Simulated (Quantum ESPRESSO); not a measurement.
# Monolayer H-MoTe2: surface electronic structure, part 2 of 2

How far below the vacuum do the levels of monolayer H-MoTe2 lie, and where along the normal do they sit?

What experiments report for this system:
- Band energy, valence band maximum at K minus valence band top at Gamma: 0.615 eV (ARPES (He I, 21.2 eV); pristine exfoliated monolayer, measured at 30-40 K). “Direct Measurement of the Electronic Structure and band gap nature of atomic-layer-thick 2H-MoTe2”, 2020, arxiv:2001.05894.
- Spin–orbit splitting, valence band spin splitting at K: 212 meV (ARPES, Gaussian fit of EDC; pristine exfoliated monolayer, measured at 30-40 K). “Direct Measurement of the Electronic Structure and band gap nature of atomic-layer-thick 2H-MoTe2”, 2020, arxiv:2001.05894.

Quantum ESPRESSO 7.5; DFT, PBE, plane waves, ultrasoft GBRV pseudopotentials, scalar-relativistic (the session's first sound run).

So far. Step 2 (The crystal that the slab is cut from: self-consistent …): The run ends at a pressure of 3.77 GPa, with forces up to 0.30 eV/Å.

## (10) With spin–orbit coupling: planar potential

Input file pp.in:

```
&inputpp
  prefix = 'pes'
  outdir = './tmp'
  filplot = 'v.dat'
  plot_num = 11
/
```

Input file average.in:

```
1
v.dat
1.0
400
3
3.779
```

Started as:

```
$ OMP_NUM_THREADS=1 pp.x -in pp.in > pp.out
$ OMP_NUM_THREADS=1 average.x < average.in > average.out
```

Wall time 1.9 s (1 MPI rank of Arm Neoverse V1, shared host).

Numbers from this step:

- ionisation potential, upper face: 4.715 eV
- upper vacuum level less the lowest empty level (Kohn–Sham affinity): 3.689 eV
- ionisation potential, lower face: 4.715 eV

From the valence-band maximum. The planar mean, electrostatic potential by z:

z (Å), planar mean, electrostatic potential (eV) and a bar from the least value:
```
        0        4.7 ##############################
        1        4.7 ##############################
        2        4.7 ##############################
        3        4.7 ##############################
        4        4.7 ##############################
        5        4.6 ##############################
        6        3.7 #############################
        7       -8.9 ############
        8       -9.1 ############
        9      -17.8 
       10       -5.5 ################
       11      -15.4 ###
       12       -0.9 #######################
       13        4.4 ##############################
       14        4.7 ##############################
       15        4.7 ##############################
       16        4.7 ##############################
       17        4.7 ##############################
       18        4.7 ##############################
```

## (11) With spin–orbit coupling

The bands are solved at chosen points on the fixed potential.

Input file bands.in:

```
&control
  calculation = 'bands'
  prefix = 'pes'
  outdir = './tmp'
  pseudo_dir = './pp'
  verbosity = 'high'
/
&system
  ibrav = 0
  nat = 3
  ntyp = 2
  ecutwfc = 80.0
  ecutrho = 320.0
  occupations = 'smearing'
  nbnd = 62
  smearing = 'fd'
  degauss = 0.00147
  noncolin = .true.
  lspinorb = .true.
/
&electrons
  conv_thr = 3e-09
  mixing_beta = 0.3
  electron_maxstep = 120
  mixing_mode = 'local-TF'
  diago_full_acc = .true.
/
ATOMIC_SPECIES
Te 127.6000 Te.upf
Mo 95.9500 Mo.upf
CELL_PARAMETERS angstrom
 3.518199740 0.000000000 0.000000000
 -1.759099870 3.046848930 0.000000000
 0.000000000 0.000000000 18.605186640
ATOMIC_POSITIONS crystal
Te 0.666666670 0.333333330 0.597806720
Mo 0.333333330 0.666666670 0.500000000
Te 0.666666670 0.333333330 0.402193280
K_POINTS crystal
61
 0.33333333 0.33333333 0.00000000 1
 0.31666667 0.31666667 0.00000000 1
 0.30000000 0.30000000 0.00000000 1
 0.28333333 0.28333333 0.00000000 1
 0.26666667 0.26666667 0.00000000 1
 0.25000000 0.25000000 0.00000000 1
 ! [... 53 more points ...]
 0.34166667 0.31666667 0.00000000 1
 0.33333333 0.33333333 0.00000000 1
```

Started as:

```
$ OMP_NUM_THREADS=1 mpirun -n 8 pw.x -nk 8 -in bands.in > bands.out
```

It took 5.3 min on 8 MPI ranks; 42 min of CPU time.

Numbers from this step:

| Quantity | Value |
| --- | --- |
| gap on the path | 1.026 eV |
| least direct gap on the path | 1.026 eV |
| valence top on path | 3.00e-4 eV |

Electronic bands along the path, in eV, zero at the valence-band maximum; v1 is the highest filled band, c1 the lowest empty one:

```tsv
point	v4	v3	v2	v1	c1	c2	c3	c4
K	-1.92	-1.89	-0.22	0.00	1.03	1.06	1.67	1.74
halfway	-1.19	-0.84	-0.67	-0.58	1.12	1.20	1.68	1.77
Γ	-0.82	-0.82	-0.61	-0.61	2.68	2.68	2.97	2.97
halfway	-1.02	-1.02	-0.90	-0.90	1.35	1.35	2.02	2.02
M	-0.88	-0.88	-0.33	-0.33	1.35	1.35	1.66	1.66
halfway	-1.74	-1.74	-0.38	-0.20	1.32	1.32	1.87	1.98
K	-1.92	-1.89	-0.22	0.00	1.03	1.06	1.67	1.74
```

The path shows a direct gap of 1.03 eV (valence top at K, conduction bottom at K).

## (12) With LDA: self-consistent run

This step: DFT, LDA, plane waves, ultrasoft GBRV pseudopotentials, scalar-relativistic (Quantum ESPRESSO 7.5).

The run is repeated with LDA on the same cell, to see how much the levels hang on the functional.

Input file scf.in:

```
&control
  calculation = 'scf'
  prefix = 'pes'
  outdir = './tmp'
  pseudo_dir = './pp'
  tprnfor = .true.
/
&system
  ibrav = 0
  nat = 3
  ntyp = 2
  ecutwfc = 40.0
  ecutrho = 200.0
  occupations = 'smearing'
  nbnd = 21
  smearing = 'fd'
  degauss = 0.00147
/
&electrons
  conv_thr = 3e-09
  mixing_beta = 0.3
  electron_maxstep = 120
  mixing_mode = 'local-TF'
/
ATOMIC_SPECIES
Te 127.6000 te_lda_v1.uspp.F.UPF
Mo 95.9500 mo_lda_v1.uspp.F.UPF
CELL_PARAMETERS angstrom
 3.518199740 0.000000000 0.000000000
 -1.759099870 3.046848930 0.000000000
 0.000000000 0.000000000 18.605186640
ATOMIC_POSITIONS crystal
Te 0.666666670 0.333333330 0.597806720
Mo 0.333333330 0.666666670 0.500000000
Te 0.666666670 0.333333330 0.402193280
K_POINTS automatic
12 12 1 0 0 0
```

Started as:

```
$ OMP_NUM_THREADS=1 mpirun -n 8 pw.x -nk 8 -in scf.in > scf.out
```

The job ended after 16 s (8 MPI ranks; 2.1 min of CPU time).

Numbers from this step:

| Property | Result |
| --- | --- |
| free energy | -2620.7515 eV |
| Fermi energy | 0.9441 eV |
| gap on the k-mesh | 1.150 eV |

Between step 6 and this run (LDA ultrasoft GBRV and potentials gbrv-LDA-1.5) the value for the gap on the k-mesh moves from 1.16 eV to 1.15 eV.

## (13) With LDA: planar potential

pp.in is that of step 10.

average.in is that of step 10.

Started as:

```
$ OMP_NUM_THREADS=1 pp.x -in pp.in > pp.out
$ OMP_NUM_THREADS=1 average.x < average.in > average.out
```

Wall time 1.9 s (1 MPI rank).

This step gave:

```
ionisation potential, upper face                                    : 5.076 eV
upper vacuum level less the lowest empty level (Kohn–Sham affinity) : 3.925 eV
ionisation potential, lower face                                    : 5.076 eV
```

From the valence-band maximum. Planar mean, electrostatic potential against z:

z (Å), planar mean, electrostatic potential (eV) and a bar from the least value:
```
      0.0        5.1 ##################
      0.5        5.1 ##################
      1.0        5.1 ##################
      1.5        5.1 ##################
      2.0        5.1 ##################
      2.5        5.1 ##################
      3.0        5.1 ##################
      3.5        5.1 ##################
      4.0        5.1 ##################
      4.5        5.1 ##################
      5.0        5.0 ##################
      5.5        4.8 #################
      6.0        4.0 #################
      6.5        1.2 ###############
      7.0       11.2 ######################
      7.5       22.0 ##############################
      8.0        9.1 #####################
      8.5       -4.1 ###########
      9.0      -16.2 ##
      9.5      -18.9 
     10.0       -5.5 ##########
     10.5        5.0 ##################
     11.0       21.1 #############################
     11.5       15.0 #########################
     12.0        1.2 ###############
     12.5        3.6 #################
     13.0        4.7 #################
     13.5        5.0 ##################
     14.0        5.1 ##################
     14.5        5.1 ##################
     15.0        5.1 ##################
     15.5        5.1 ##################
     16.0        5.1 ##################
     16.5        5.1 ##################
     17.0        5.1 ##################
     17.5        5.1 ##################
     18.0        5.1 ##################
     18.5        5.1 ##################
```

## (14) With LDA

bands.in, as its differences from that of step 11:

```diff
@@ -11,10 +11,8 @@
   ntyp = 2
-  ecutwfc = 80.0
-  ecutrho = 320.0
+  ecutwfc = 40.0
+  ecutrho = 200.0
   occupations = 'smearing'
-  nbnd = 62
+  nbnd = 21
   smearing = 'fd'
   degauss = 0.00147
-  noncolin = .true.
-  lspinorb = .true.
 /
@@ -28,4 +26,4 @@
 ATOMIC_SPECIES
-Te 127.6000 Te.upf
-Mo 95.9500 Mo.upf
+Te 127.6000 te_lda_v1.uspp.F.UPF
+Mo 95.9500 mo_lda_v1.uspp.F.UPF
 CELL_PARAMETERS angstrom
@@ -39,3 +37,3 @@
 K_POINTS crystal
-61
+48
  0.33333333 0.33333333 0.00000000 1
@@ -46,4 +44,4 @@
  0.25000000 0.25000000 0.00000000 1
- ! [... 53 more points ...]
- 0.34166667 0.31666667 0.00000000 1
- 0.33333333 0.33333333 0.00000000 1
+ ! [... 40 more points ...]
+ 0.36666667 0.26666667 0.00000000 1
+ 0.35000000 0.30000000 0.00000000 1
```

Started as:

```
$ OMP_NUM_THREADS=1 mpirun -n 8 pw.x -nk 8 -in bands.in > bands.out
```

Run time: 15 s. Hardware: 8 MPI ranks.

A(k,E), total over k along the path and E. Zero: valence-band maximum.

Ten even steps from '0' (0.0 eV⁻¹) to '9' (5.4 eV⁻¹), each cell a mean:
```
232100000001320000011144322332
000132223347974333222244532000
000000000366466310003310020000
231000014630002545420000003432
335666665100000042243333433233
333333320000000002333332222333
000000000000000000000000000000
100000000000000000000000000001
122322000011111000001332333221
000002556679998755653332200000
001231234642223676332000120000
332003122157676102333333344233
000130324520001550001323322100
766633352000000025100000002467
123236310000000000453322233321
310131200000000000023000000013
554332122000000033231332322245
011000000223232300002201112310
000000000000000000000023331000
000000000000000000000000000000
000000000000000000000000000000
000000000000000000000000000000
```
Columns: k along the path (Å⁻¹) from 0 to 2.82; rows upwards: E (eV) from -7.21 to 4.10.

Peaks of A(k,E) at the labelled points: for each region the eleven nearest the zero at most, each over 6 % of that point's highest, and the highest may be left out; weight and spread sum the levels within three half widths or 0.3 eV, so near peaks share levels. Peaks of the spectral function, the first 40 of 88 rows:

```tsv
point	weight on	E (eV)	A (1/eV)	weight near the peak	rms spread of levels (eV)
K	total	-4.57	7.165	2	0.066
K	total	-4.45	7.247	2	0.066
K	total	-3.87	6.36	1	0
K	total	-3.03	7.49	2	0.056
K	total	-2.93	7.463	2	0.056
K	total	-1.79	6.354	1	0
K	total	0.01	6.23	1	0
K	total	1.15	6.428	1	0
K	total	1.75	6.446	1	0
K	total	2.55	6.289	1	0
K	total	4.07	6.413	1	0
K	top	-4.57	2.042	0.608	0.065
K	top	-4.45	2.343	0.608	0.065
K	top	-3.87	1.974	0.31	0
K	top	-3.03	2.881	0.659	0.054
K	top	-2.93	2.052	0.659	0.054
K	top	-1.79	1.728	0.272	0
K	top	0.01	0.642	0.103	0
K	top	1.15	0.304	0.045	0
K	top	1.75	1.716	0.268	0
K	top	2.55	0.827	0.131	0
K	top	4.07	1.192	0.185	0
K	middle	-4.57	0.817	0.179	0.061
K	middle	-4.45	0.477	0.179	0.061
K	middle	-3.87	0.869	0.137	0
K	middle	-2.93	2.108	0.35	0.024
K	middle	-1.79	1.118	0.175	0
K	middle	0.01	4.113	0.662	0
K	middle	1.15	3.718	0.581	0
K	middle	1.75	1.731	0.265	0
K	middle	2.55	3.489	0.557	0
K	middle	4.07	1.742	0.271	0
Γ	total	-5.05	6.323	1	0
Γ	total	-1.87	6.864	3	0.121
Γ	total	-1.61	13.02	3	0.121
Γ	total	-0.83	12.89	3	0.136
Γ	total	-0.55	6.77	3	0.136
Γ	total	3.11	13.04	4	0.125
Γ	total	3.35	13.24	4	0.125
Γ	total	4.09	6.44	1	0
```

Levels are drawn here with a half width of 0.05 eV, so heights of A(k,E) don't compare between steps with other widths.

## (15) Summary of results

```json
{
  "ionisation potential": "4.80 eV",
  "electron affinity (Kohn–Sham)": "3.64 eV"
}
```

The valence top of monolayer H-MoTe2 lies 4.80 eV below the vacuum and the lowest empty level 3.64 eV without spin–orbit coupling (4.71 and 3.69 eV with it). The gap on the path is direct at K; with spin–orbit coupling it is direct at K, 1.03 eV. The scalar-relativistic gap is 0.45 eV wider than in the crystal as given, the usual direction, since the bands that disperse along the stacking narrow in few sheets; relaxation of the sheet may add to it. Against experiment, the valence top at K less that at Γ, with spin–orbit coupling, is 0.61 eV here and 0.61 eV measured (“Direct Measurement of the Electronic Structure and band gap nature of atomic-layer-thick 2H-MoTe2”, 2020, arxiv:2001.05894), alike to 0.05 eV. Against experiment, the spin–orbit splitting of the valence top at K is 0.22 eV here and 0.21 eV measured (“Direct Measurement of the Electronic Structure and band gap nature of atomic-layer-thick 2H-MoTe2”, 2020, arxiv:2001.05894), alike to 0.05 eV. The in-plane lattice is the parent's, not this functional's own, and band edges are sensitive to such strain. The affinity uses the Kohn–Sham gap, which is too small, so the true affinity is lower and the true ionisation potential usually higher.

[Logs are printed without paths, hosts, clocks, repeated set-up lines and the standing remarks that a program may print on its own settings, such as how far it seeks lower states.]

[Hosts, paths, dates, database ids (printed as entryN), source tags and the programs' standing remarks are cut or masked in the printed files.]

[Maps of the electrostatic potential energy from the unnamed code leave out the sawtooth potential of an applied field or a dipole correction, so their vacuum need not be flat; work functions include it.]
